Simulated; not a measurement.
# Bi_F (−1) in a 54-atom cell of KF (Fm-3m)

One charge state (−1) of a substitutional impurity in KF (Fm-3m), run in a cell of 54 host atoms with 1 F taken out and 1 Bi put in.

Method: plane-wave PAW DFT, PBEsol; relaxation and single points of a defect supercell at fixed charge in a uniform background.

### Step 1. Set-up

The cell holds 54 atoms: 27 K, 26 F and 1 Bi. Cell: a = 11.262 Å, b = 11.262 Å, c = 11.262 Å, α = 60.0°, β = 60.0°, γ = 60.0°. It derives from KF (space group Fm-3m). Nearest the centre at fractional (0.500, 0.500, 0.500): Bi28 at 0.00 Å, K29 at 2.65 Å, K35 at 2.65 Å, K51 at 2.65 Å, K47 at 2.65 Å, K45 at 2.65 Å, K33 at 2.65 Å, F12 at 3.75 Å. The cell carries charge −1.

The host's dielectric constants go in as inputs: 2.02 for the electrons alone, 6.21 with the ions, from a response run on this crystal (DFPT, PBEsol) at that run's own cell.

The cell's shortest repeat is 11.3 Å.

The run is spin-polarised, with the moment locked to 1 μB.

### Step 2. Geometry, PBEsol

Each atom starts 0.05 Å or so off its site in a random direction: a symmetric start keeps its symmetry, and would miss off-centre moves and Jahn–Teller distortions. Forces are taken at one point at (¼, ¼, ¼). The cell holds 1 electron more than the neutral one, with a uniform background that keeps it neutral on the whole. The electron count is odd, so at least one spin is unpaired; this run locks the moment at 1 μB.

File qm1_M1.relax/input.yaml:

```yaml
crystal:
  lattice:
    - [0.0, 7.9632402, 7.9632402]
    - [7.9632402, 0.0, 7.9632402]
    - [7.9632402, 7.9632402, 0.0]
  atoms:
    - { symbol: K, position: [0.0, 0.0, 0.0] }
    - { symbol: F, position: [0.16666667, 0.16666667, 0.16666667] }
    - { symbol: K, position: [0.0, 0.0, 0.33333333] }
    - { symbol: F, position: [0.16666667, 0.16666667, 0.5] }
    - { symbol: K, position: [0.0, 0.0, 0.66666667] }
    - { symbol: F, position: [0.16666667, 0.16666667, 0.83333333] }
    - { symbol: K, position: [0.0, 0.33333333, 0.0] }
    - { symbol: F, position: [0.16666667, 0.5, 0.16666667] }
    - { symbol: K, position: [0.0, 0.33333333, 0.33333333] }
    - { symbol: F, position: [0.16666667, 0.5, 0.5] }
    - { symbol: K, position: [0.0, 0.33333333, 0.66666667] }
    - { symbol: F, position: [0.16666667, 0.5, 0.83333333] }
    - { symbol: K, position: [0.0, 0.66666667, 0.0] }
    - { symbol: F, position: [0.16666667, 0.83333333, 0.16666667] }
    - { symbol: K, position: [0.0, 0.66666667, 0.33333333] }
    - { symbol: F, position: [0.16666667, 0.83333333, 0.5] }
    - { symbol: K, position: [0.0, 0.66666667, 0.66666667] }
    - { symbol: F, position: [0.16666667, 0.83333333, 0.83333333] }
    - { symbol: K, position: [0.33333333, 0.0, 0.0] }
    - { symbol: F, position: [0.5, 0.16666667, 0.16666667] }
    - { symbol: K, position: [0.33333333, 0.0, 0.33333333] }
    - { symbol: F, position: [0.5, 0.16666667, 0.5] }
    - { symbol: K, position: [0.33333333, 0.0, 0.66666667] }
    - { symbol: F, position: [0.5, 0.16666667, 0.83333333] }
    - { symbol: K, position: [0.33333333, 0.33333333, 0.0] }
    - { symbol: F, position: [0.5, 0.5, 0.16666667] }
    - { symbol: K, position: [0.33333333, 0.33333333, 0.33333333] }
    - { symbol: Bi, position: [0.5, 0.5, 0.5] }
    - { symbol: K, position: [0.33333333, 0.33333333, 0.66666667] }
    - { symbol: F, position: [0.5, 0.5, 0.83333333] }
    - { symbol: K, position: [0.33333333, 0.66666667, 0.0] }
    - { symbol: F, position: [0.5, 0.83333333, 0.16666667] }
    - { symbol: K, position: [0.33333333, 0.66666667, 0.33333333] }
    - { symbol: F, position: [0.5, 0.83333333, 0.5] }
    - { symbol: K, position: [0.33333333, 0.66666667, 0.66666667] }
    - { symbol: F, position: [0.5, 0.83333333, 0.83333333] }
    - { symbol: K, position: [0.66666667, 0.0, 0.0] }
    - { symbol: F, position: [0.83333333, 0.16666667, 0.16666667] }
    - { symbol: K, position: [0.66666667, 0.0, 0.33333333] }
    - { symbol: F, position: [0.83333333, 0.16666667, 0.5] }
    - { symbol: K, position: [0.66666667, 0.0, 0.66666667] }
    - { symbol: F, position: [0.83333333, 0.16666667, 0.83333333] }
    - { symbol: K, position: [0.66666667, 0.33333333, 0.0] }
    - { symbol: F, position: [0.83333333, 0.5, 0.16666667] }
    - { symbol: K, position: [0.66666667, 0.33333333, 0.33333333] }
    - { symbol: F, position: [0.83333333, 0.5, 0.5] }
    - { symbol: K, position: [0.66666667, 0.33333333, 0.66666667] }
    - { symbol: F, position: [0.83333333, 0.5, 0.83333333] }
    - { symbol: K, position: [0.66666667, 0.66666667, 0.0] }
    - { symbol: F, position: [0.83333333, 0.83333333, 0.16666667] }
    - { symbol: K, position: [0.66666667, 0.66666667, 0.33333333] }
    - { symbol: F, position: [0.83333333, 0.83333333, 0.5] }
    - { symbol: K, position: [0.66666667, 0.66666667, 0.66666667] }
    - { symbol: F, position: [0.83333333, 0.83333333, 0.83333333] }
  host:
    repeats: [3, 3, 3]
    atoms:
      - { symbol: K, position: [0.0, 0.0, 0.0] }
      - { symbol: F, position: [0.5, 0.5, 0.5] }
total_charge: -1
basis:
  ecutwfc: 420
  xc_grid: 2
hamiltonian:
  xc: pbesol
  pseudopotentials: { kind: paw, paw: { folder: soft_1 }, xc_functional: pbe }
kpoints:
  mp_grid: { grid: [1, 1, 1], shift: [0.25, 0.25, 0.25] }
magnetization:
  spin_polarized: true
  initial_magnetization: 1
  spin_locking: { lock_magnetization: hard }
scf:
  occupations: { method: fixed }
  max_iter: 100
output:
  forces: true
  charged_corrections:
    epsilon: 2.02
    static_epsilon: 6.21
    defect_position: [0.5, 0.5, 0.5]
relax:
  f_tol: 0.02
  max_steps: 80
  random_displacement: { amplitude: 0.05, seed: 1370 }
checkpoint:
  write: "../qm1_M1.relax.run"
  compress: false
  write_wavefunctions: true
  write_every: 100000
```

Launch:

```bash
> dft run input.yaml --threads 4 --pin off --max-ram 7536MiB --backend cpu --events-out ev --progress --plain --runs-dir out
```

Numbers of over 12 decimals in the logs are rounded to 6 here.

Output:

```text
[... repeated set-up lines and file paths are left out, and long positions are rounded to six places ...]
Engine: dft, x86_64-unknown-linux-gnu
Pseudopotentials: kind: paw
Pseudopotential: K, paw, valence charge 9, recommended cutoff 420 eV (normal), soft_1/K.paw
Pseudopotential: F, paw, valence charge 7, recommended cutoff 420 eV (normal), soft_1/F.paw
Pseudopotential: Bi, paw, valence charge 15, recommended cutoff 420 eV (normal), soft_1/Bi.paw
Functional definition: PBEsol
  exchange = pbesol_x
  correlation = pbesol_c
Crystal: 54 atoms, lattice volume = 1009.949 Å³
Basis set: ecut = 420 eV, 19795 PW (Γ), exchange–correlation on 160×160×160 points (8 copies of the dense FFT grid, shifted against one another)
Bands: 275, of which v1, the nominal top of the filled ones, is band 221 counted from 1 (220 counted from 0)
Symmetry: 1 space group operations
k-points: 1
Non-local potential: K, projectors of the file, l = 0: 3, l = 1: 2, l = 2: 2
Non-local potential: F, projectors of the file, l = 0: 2, l = 1: 2, l = 2: 1
Non-local potential: Bi, projectors of the file, l = 0: 2, l = 1: 2, l = 2: 2, l = 3: 1
PAW form: soft (Blöchl's): semilocal exchange-correlation on the pseudo side does not see the compensation charge
PAW frozen core: K, regenerated for the run's functional, and the local potential with it (the file was generated under x = pbe(κ = 0.804, μ = 0.219515), c = pbe(β = 0.066725))
PAW frozen core: F, regenerated for the run's functional, and the local potential with it (the file was generated under x = pbe(κ = 0.804, μ = 0.219515), c = pbe(β = 0.066725))
PAW frozen core: Bi, regenerated for the run's functional, and the local potential with it (the file was generated under x = pbe(κ = 0.804, μ = 0.219515), c = pbe(β = 0.066725))
PAW one-centre angular grid: K, 110 points (default); XC on 64 Gauss nodes
PAW one-centre angular grid: F, 110 points (default); XC on 64 Gauss nodes
PAW one-centre angular grid: Bi, 590 points (default); XC on 64 Gauss nodes
Initial density: superposition of atomic densities (chi_scale 0.1, normalization cell, long waves kept (reshape's long-wave potential 0.52 eV rms))
Starting moments: Σ|m| = 1 μB on 54 of 54 sites
Initial wavefunctions: pseudopotential atomic-orbital guess
Functional: x = pbesol(κ = 0.804, μ = 0.123457), c = pbesol(β = 0.046)
SCF iter   1: F=—  HF=-74160.783194 eV  |F-HF|=—  |Δ(HF+E_count)|=         —  Δρ=1.21e-1 (↑1.18e-1 ↓1.21e-1)  dr2=5.68e2  dr2_m=1.07e-1  M=1.000 μB ∫|m|=1.071 μB  β_m=0.30  ethr=3.10e-3  ⟨swp⟩=7.0  Hψ=1950  notcnv=0  defer=100
preconditioner: auto → Resta (q_TF=auto, 2.376 Å⁻¹)  ε∞=3.4  [insulator: Δε(μ)=0.016 eV  Ē_g=14.704 eV  n_scr=258 (ndim 8)  ℏωp=22.7 eV  f_vac=0.000  ε∞_Penn≈3.4]
spin=Collinear: Resta preconditioning applied to the charge; magnetization (m = ρ↑ − ρ↓) channel mixes plain (no charge-response kernel on spin).
SCF iter   2: F=—  HF=-74050.573583 eV  |F-HF|=—  |Δ(HF+E_count)|=    1.10e2  Δρ=1.96e-2 (↑1.96e-2 ↓1.94e-2)  dr2=2.69e1  dr2_m=9.88e-2  M=1.000 μB ∫|m|=1.093 μB  β_m=0.32  ethr=3.10e-3  ⟨swp⟩=4.0  Hψ=1221  notcnv=0  defer=100
SCF iter   3: F=—  HF=-74045.577429 eV  |F-HF|=—  |Δ(HF+E_count)|=    5.00e0  Δρ=1.31e-2 (↑1.29e-2 ↓1.31e-2)  dr2=1.13e1  dr2_m=5.32e-2  M=1.000 μB ∫|m|=1.085 μB  β_m=0.60  ethr=3.10e-3  ⟨swp⟩=4.0  Hψ=1042  notcnv=0  defer=102
SCF iter   4: F=—  HF=-74042.729318 eV  |F-HF|=—  |Δ(HF+E_count)|=    2.85e0  Δρ=4.98e-3 (↑4.43e-3 ↓4.98e-3)  dr2=6.78e-1  dr2_m=8.19e-3  M=1.000 μB ∫|m|=1.083 μB  β_m=0.64  ethr=2.56e-3  ⟨swp⟩=3.0  Hψ=1056  notcnv=0  defer=105
SCF iter   5: F=—  HF=-74042.785758 eV  |F-HF|=—  |Δ(HF+E_count)|=   5.64e-2  Δρ=2.31e-3 (↑2.31e-3 ↓2.29e-3)  dr2=1.57e-1  dr2_m=8.11e-4  M=1.000 μB ∫|m|=1.077 μB  β_m=0.66  ethr=1.54e-4  ⟨swp⟩=3.0  Hψ=977  notcnv=0  defer=105
SCF iter   6: F=—  HF=-74042.833424 eV  |F-HF|=—  |Δ(HF+E_count)|=   4.77e-2  Δρ=4.80e-4 (↑4.67e-4 ↓4.80e-4)  dr2=1.06e-2  dr2_m=6.56e-5  M=1.000 μB ∫|m|=1.078 μB  β_m=0.75  ethr=3.56e-5  ⟨swp⟩=2.0  Hψ=981  notcnv=0  defer=105
SCF iter   7: F=—  HF=-74042.847203 eV  |F-HF|=—  |Δ(HF+E_count)|=   1.38e-2  Δρ=3.01e-4 (↑1.70e-4 ↓3.01e-4)  dr2=2.74e-3  dr2_m=1.53e-4  M=1.000 μB ∫|m|=1.079 μB  β_m=0.77  ethr=2.40e-6  ⟨swp⟩=2.5  Hψ=802  notcnv=0  defer=105
SCF iter   8: F=—  HF=-74042.851066 eV  |F-HF|=—  |Δ(HF+E_count)|=   3.86e-3  Δρ=1.22e-4 (↑6.98e-5 ↓1.22e-4)  dr2=3.76e-4  dr2_m=2.56e-5  M=1.000 μB ∫|m|=1.078 μB  β_m=0.88  ethr=6.21e-7  ⟨swp⟩=2.5  Hψ=934  notcnv=0  defer=105
SCF iter   9: F=—  HF=-74042.851272 eV  |F-HF|=—  |Δ(HF+E_count)|=   2.06e-4  Δρ=1.05e-4 (↑9.17e-5 ↓1.05e-4)  dr2=2.48e-4  dr2_m=7.43e-6  M=1.000 μB ∫|m|=1.078 μB  β_m=0.77  ethr=8.53e-8  ⟨swp⟩=2.5  Hψ=1049  notcnv=0  defer=105
SCF iter  10: F=—  HF=-74042.851239 eV  |F-HF|=—  |Δ(HF+E_count)|=   3.31e-5  Δρ=4.47e-5 (↑1.74e-5 ↓4.47e-5)  dr2=4.07e-5  dr2_m=4.38e-6  M=1.000 μB ∫|m|=1.078 μB  β_m=0.88  ethr=5.63e-8  ⟨swp⟩=2.0  Hψ=844  notcnv=0  defer=105
SCF iter  11: F=—  HF=-74042.851249 eV  |F-HF|=—  |Δ(HF+E_count)|=   9.58e-6  Δρ=1.72e-5 (↑9.34e-6 ↓1.72e-5)  dr2=7.29e-6  dr2_m=5.76e-7  M=1.000 μB ∫|m|=1.079 μB  β_m=0.94  ethr=2.27e-9  ⟨swp⟩=4.5  Hψ=1734  notcnv=0
SCF iter  12: F=—  HF=-74042.851254 eV  |F-HF|=—  |Δ(HF+E_count)|=   5.06e-6  Δρ=1.47e-5 (↑1.24e-5 ↓1.47e-5)  dr2=4.91e-6  dr2_m=1.45e-7  M=1.000 μB ∫|m|=1.079 μB  β_m=0.79  ethr=1.65e-9  ⟨swp⟩=4.5  Hψ=1485  notcnv=0
SCF iter  13: F=-74042.851253 eV  HF=-74042.851253 eV  |F-HF|=4.37e-8  |Δ(HF+E_count)|=   5.52e-7  Δρ=4.52e-6 (↑3.01e-6 ↓4.52e-6)  dr2=4.64e-7  dr2_m=3.55e-8  M=1.000 μB ∫|m|=1.079 μB  ethr=1.11e-9  ⟨swp⟩=3.5  Hψ=1295  notcnv=0
SCF 1 converged in 13 iterations: F = -74042.851253 eV  dr2 = 4.64e-7
  greatest PAW one-centre occupation: 0.988 electrons in one spin orbital (limit 2), on the K atom at site 46 (counted from 0), in its partial waves of l = 0
relax step   1: F+E_penalty+E_count = -74042.85125315 eV  Δ(F+E_penalty+E_count) = +0.000e0 eV  max|allowed force component| = 3.840e0 eV/Å  Δτ_max = 0.0000 Å  (13 SCF iters, dr2 threshold 1.00e-5 eV, accepted)
[... the SCF cycles and remarks between the steps are left out from here to the last step ...]
relax step   2: F+E_penalty+E_count = -74045.58399764 eV  Δ(F+E_penalty+E_count) = -2.733e0 eV  max|allowed force component| = 1.441e0 eV/Å  Δτ_max = 0.1950 Å  (9 SCF iters, dr2 threshold 1.00e-4 eV, accepted)
relax step   3: F+E_penalty+E_count = -74046.95184865 eV  Δ(F+E_penalty+E_count) = -1.368e0 eV  max|allowed force component| = 2.544e-1 eV/Å  Δτ_max = 0.1961 Å  (6 SCF iters, dr2 threshold 1.00e-4 eV, accepted)
[...]
SCF iter   2: F=—  HF=-74046.982550 eV  |F-HF|=—  |Δ(HF+E_count)|=   3.59e-3  Δρ=5.45e-4 (↑3.84e-4 ↓5.45e-4)  dr2=9.77e-3  dr2_m=3.54e-4  M=1.000 μB ∫|m|=1.086 μB  β_m=0.57  ethr=5.21e-6  ⟨swp⟩=2.0  Hψ=673  notcnv=0  defer=105
SCF iter   3: F=—  HF=-74046.980286 eV  |F-HF|=—  |Δ(HF+E_count)|=   2.26e-3  Δρ=9.51e-5 (↑6.65e-5 ↓9.51e-5)  dr2=2.22e-4  dr2_m=1.68e-5  M=1.000 μB ∫|m|=1.086 μB  β_m=0.69  ethr=2.22e-6  ⟨swp⟩=2.5  Hψ=818  notcnv=0  defer=105
SCF iter   4: F=—  HF=-74046.980342 eV  |F-HF|=—  |Δ(HF+E_count)|=   5.57e-5  Δρ=7.25e-5 (↑4.28e-5 ↓7.25e-5)  dr2=1.28e-4  dr2_m=1.01e-5  M=1.000 μB ∫|m|=1.086 μB  β_m=0.71  ethr=5.04e-8  ⟨swp⟩=2.5  Hψ=932  notcnv=0  defer=104
SCF iter   5: F=—  HF=-74046.980344 eV  |F-HF|=—  |Δ(HF+E_count)|=   1.64e-6  Δρ=4.77e-5 (↑1.70e-5 ↓4.77e-5)  dr2=5.09e-5  dr2_m=5.13e-6  M=1.000 μB ∫|m|=1.086 μB  β_m=0.86  ethr=2.91e-8  ⟨swp⟩=2.5  Hψ=893  notcnv=0  defer=96
SCF iter   6: F=—  HF=-74046.981814 eV  |F-HF|=—  |Δ(HF+E_count)|=   1.47e-3  Δρ=1.59e-5 (↑1.09e-5 ↓1.59e-5)  dr2=8.10e-6  dr2_m=2.78e-7  M=1.000 μB ∫|m|=1.086 μB  β_m=0.84  ethr=1.15e-8  ⟨swp⟩=3.5  Hψ=1070  notcnv=0  defer=98
SCF iter   7: F=—  HF=-74046.981813 eV  |F-HF|=—  |Δ(HF+E_count)|=   1.09e-6  Δρ=7.27e-6 (↑3.92e-6 ↓7.27e-6)  dr2=1.21e-6  dr2_m=1.01e-7  M=1.000 μB ∫|m|=1.086 μB  β_m=0.84  ethr=1.84e-9  ⟨swp⟩=2.5  Hψ=916  notcnv=0  defer=98
SCF iter   8: F=—  HF=-74046.981813 eV  |F-HF|=—  |Δ(HF+E_count)|=   2.08e-7  Δρ=5.17e-6 (↑2.55e-6 ↓5.17e-6)  dr2=5.80e-7  dr2_m=5.14e-8  M=1.000 μB ∫|m|=1.086 μB  β_m=0.84  ethr=2.75e-10  ⟨swp⟩=2.5  Hψ=925  notcnv=0  defer=98
iter 9 did not close the SCF: its close was put off for a magnetic moment that had not settled (scf_convergence_deferred on its scf_iter line)
SCF iter   9: F=-74046.981813 eV  HF=-74046.981813 eV  |F-HF|=9.75e-9  |Δ(HF+E_count)|=   9.02e-8  Δρ=1.57e-6 (↑8.84e-7 ↓1.57e-6)  dr2=5.49e-8  dr2_m=4.91e-9  M=1.000 μB ∫|m|=1.086 μB  β_m=0.92  ethr=2.27e-11  ⟨swp⟩=2.0  Hψ=1861  notcnv=0
iter 10 did not close the SCF: its close was put off for a magnetic moment that had not settled (scf_convergence_deferred on its scf_iter line)
SCF iter  10: F=-74046.981813 eV  HF=-74046.981813 eV  |F-HF|=2.27e-9  |Δ(HF+E_count)|=   1.66e-8  Δρ=6.42e-7 (↑2.75e-7 ↓6.42e-7)  dr2=9.79e-9  dr2_m=9.91e-10  M=1.000 μB ∫|m|=1.086 μB  β_m=0.96  ethr=1.24e-11  ⟨swp⟩=1.5  Hψ=1496  notcnv=0
SCF iter  11: F=-74046.981813 eV  HF=-74046.981813 eV  |F-HF|=1.03e-9  |Δ(HF+E_count)|=   2.17e-9  Δρ=3.17e-7 (↑2.03e-7 ↓3.17e-7)  dr2=2.60e-9  dr2_m=1.57e-10  M=1.000 μB ∫|m|=1.086 μB  ethr=2.22e-12  ⟨swp⟩=1.0  Hψ=1476  notcnv=0
SCF 7 converged in 11 iterations: F = -74046.981813 eV  dr2 = 2.60e-9
relax step   7: F+E_penalty+E_count = -74046.98181311 eV  Δ(F+E_penalty+E_count) = -4.899e-4 eV  max|allowed force component| = 1.510e-2 eV/Å  Δτ_max = 0.0166 Å  (11 SCF iters, accepted)
NSCF: frozen V_eff on 1 k-points
the band table was solved once a step of the walk had ended and its energy, with any forces and stress, was formed, with the checks that follow a solve (2396 applications of the Hamiltonian). They found nothing against the state; [...]
SCF converged after 11 iterations
Stability checked in part: among states of this total moment the steps that led to this state did not find it unstable. No probe was made; neither looks for a lower state of another moment (fixed_total_moment; see scf.lower_state_search)
Magnetization: 1.0000 μB (221.0000 up, 220.0000 down)
Absolute magnetization: 1.0904 μB (∫|ρ↑−ρ↓|, with the PAW one-centre terms)
Spin contamination: 0.0036 ħ² per cell (⟨S²⟩ above its minimum at these occupations)
Per-site moments (μB) at R_I (Å): [(7.742812963845506e-5, 1.026471), (-3.412496684181112e-6, 1.089475), (4.951642430547838e-5, 1.062685), [... 51 left out ...]
Free energy (F): -74046.981813 eV
Harris-Foulkes:  -74046.981813 eV  (|F-HF|=1.03e-9)
Internal energy: -74046.981813 eV  (E = F + TS)
E sigma→0 (E₀):  -74046.981813 eV
Fermi energy:    6.558700 (↑ 6.361021, ↓ 6.558700) eV
--- Per-component energies (eV) ---
  E_band       = -3298.289044
  E_kinetic    = 12323.680194
  E_local      = -30358.879567  (includes V_loc(G=0)·N_el)
  E_nonlocal   = 3051.057231
  E_hartree    = 10920.555882
  E_xc         = -5777.006085
  E_vxc        = -7166.221815  (∫ρ·V_xc dr)
  E_paw        = -36233.282135  (= ΣΔE_a)
  E_vpaw       = -2989.057086  (= ΣTr[D̂ρ^β])
  E_aug_tail   = 0.018233  (compensation charges beyond the density's cutoff)
  E_ewald      = -27977.231772
  E_core_change = 4.106206  (= ΣΔE_core)
  E_smearing   = -0.000000  (= −TS)
  E_closure    = -0.000000  (closes the sum)
  E_deformation_potential = -13.474829  (in the stress; not in F)
  Σ components = -74046.981813   (vs F -74046.981813, Δ=0.00e0)
--- Forces (eV/Å), atoms counted from 1 ---
  atom   1  K      0.00245890    -0.00057362    -0.00909082
  atom   2  F     -0.00231328    -0.00361412     0.00285007
  [... 9 atoms left out ...]
  atom  12  F      0.00002001     0.00027583    -0.00487876
  [... 15 atoms left out ...]
  atom  28  Bi    -0.00379447    -0.01244693     0.00450367
  atom  29  K     -0.00165444     0.00427362     0.01509602
  atom  30  F      0.00065765     0.00040882     0.00292457
  [... 1 atom left out ...]
  atom  32  F     -0.00270120    -0.00100316     0.00225190
  atom  33  K      0.00183639     0.00594159     0.00549237
  [... 1 atom left out ...]
  atom  35  K      0.01134147    -0.00262753     0.00377710
  [... 9 atoms left out ...]
  atom  45  K     -0.00812173     0.00068544     0.00088560
  [... 1 atom left out ...]
  atom  47  K     -0.00451044     0.00927697    -0.00008099
  [... 3 atoms left out ...]
  atom  51  K      0.00098049    -0.00318557    -0.00547428
  [... 3 atoms left out ...]
  max |Σ_I F_I| component: 9.03e-6 eV/Å
--- Charged-cell corrections in eV (Makov–Payne, q = -1.000 e, ε = 6.210) ---
  F (periodic)     = -74046.981813  (uncorrected; the corrections below are reported, never added to it)
  E_corr1          = +0.333762  (monopole, q²α_M/2εL)
  F Makov-Payne    = -74046.648051  (F + E_corr1; no measured alignment; for a localised charge, not one spread in a band: unchecked)
  no potential alignment in this run, which stands beside a crystal: run the host's input off dft write-host-input, and read the two finished runs by dft place-levels (neither reads a slab, a wire or a sheet, whose cell leaves a vacuum)
--- Band table (eV) ---
  k-point 0 ↑: bands = ["-24.1583", "-24.1279", "-24.1173", "-24.1001", [... 267 left out ...] "12.4001", "12.5217", "12.5383", "12.5467"]
  k-point 0 ↓: bands = ["-24.1576", "-24.1274", "-24.1172", "-24.1000", [... 267 left out ...] "12.4144", "12.5397", "12.5542", "12.5865"]
--- Relaxed structure (7 steps of the walk, 6 accepted, 0 SCFs on fresh bases) ---
  F+E_penalty+E_count = -74046.98181311 eV   max|allowed force component| = 1.510e-2 eV/Å
  atoms:
    - { symbol: K, position: [0.000766, -0.000409, -0.000177] }
    - { symbol: F, position: [0.166319, 0.165471, 0.166502] }
    [... 9 atoms left out ...]
    - { symbol: F, position: [0.150465, 0.500175, 0.849046] }
    [... 15 atoms left out ...]
    - { symbol: Bi, position: [0.500960, 0.499444, 0.500100] }
    - { symbol: K, position: [0.307278, 0.310880, 0.690532] }
    - { symbol: F, position: [0.500170, 0.498963, 0.849867] }
    [... 1 atom left out ...]
    - { symbol: F, position: [0.498957, 0.845948, 0.156078] }
    - { symbol: K, position: [0.311494, 0.686428, 0.310726] }
    [... 1 atom left out ...]
    - { symbol: K, position: [0.309933, 0.687799, 0.692192] }
    [... 9 atoms left out ...]
    - { symbol: K, position: [0.689987, 0.311267, 0.307717] }
    [... 1 atom left out ...]
    - { symbol: K, position: [0.688893, 0.312179, 0.690072] }
    [... 3 atoms left out ...]
    - { symbol: K, position: [0.692959, 0.689336, 0.308461] }
    [... 3 atoms left out ...]
```

It took 2.6 min on 4 threads of Intel Xeon Platinum 8488C (Sapphire Rapids), shared host; peak memory 3.2 GiB.

Relaxation path:

```tsv
step	energy less that of the first step (eV)	largest force component (eV/Å)
1	0.0000	3.8403
2	-2.7327	1.4414
3	-4.1006	0.2544
4	-4.1244	0.0869
5	-4.1227	0.0608
6	-4.1301	0.0131
7	-4.1306	0.0151
```

Relaxation step 5 was tried and not accepted.

The atoms that moved most (Å, from the sites as typed, ahead of the random displacement, the mean shift of all atoms taken out):

```tsv
atom	dx	dy	dz	length
K51	-0.014	0.010	0.390	0.390
K29	0.015	-0.019	-0.386	0.387
K45	-0.376	-0.020	0.010	0.377
K35	0.375	0.015	-0.018	0.376
K47	0.022	0.362	0.008	0.363
K33	-0.019	-0.356	-0.017	0.356
F44	-0.134	0.001	0.133	0.189
F46	-0.005	0.135	0.129	0.187
```

The largest force component ends at 0.0151 eV/Å, within the tolerance of 0.02 eV/Å. The energy fell by 4.13 eV, counted from the randomly displaced start.

Neighbours of Bi28 at the end:

```tsv
atom	distance (Å)
K47	3.009
K33	3.017
K35	3.030
K45	3.031
K51	3.041
K29	3.044
F40	3.861
F16	3.871
F24	3.881
F32	3.888
F34	3.905
F22	3.906
```

(Part 1 of 2 ends here.)

[Logs are printed without paths, hosts, clocks, repeated set-up lines and the standing remarks that a program may print on its own settings, such as how far it seeks lower states.]

[Hosts, paths, dates, database ids (printed as entryN), source tags and the programs' standing remarks are cut or masked in the printed files.]

[A defect's name tells the site on which it was built; relaxed atoms can leave that site.]

[For some hosts the program warned that the k-mesh of the response run may be too coarse for force constants and the static dielectric constant; such warnings are not shown here.]
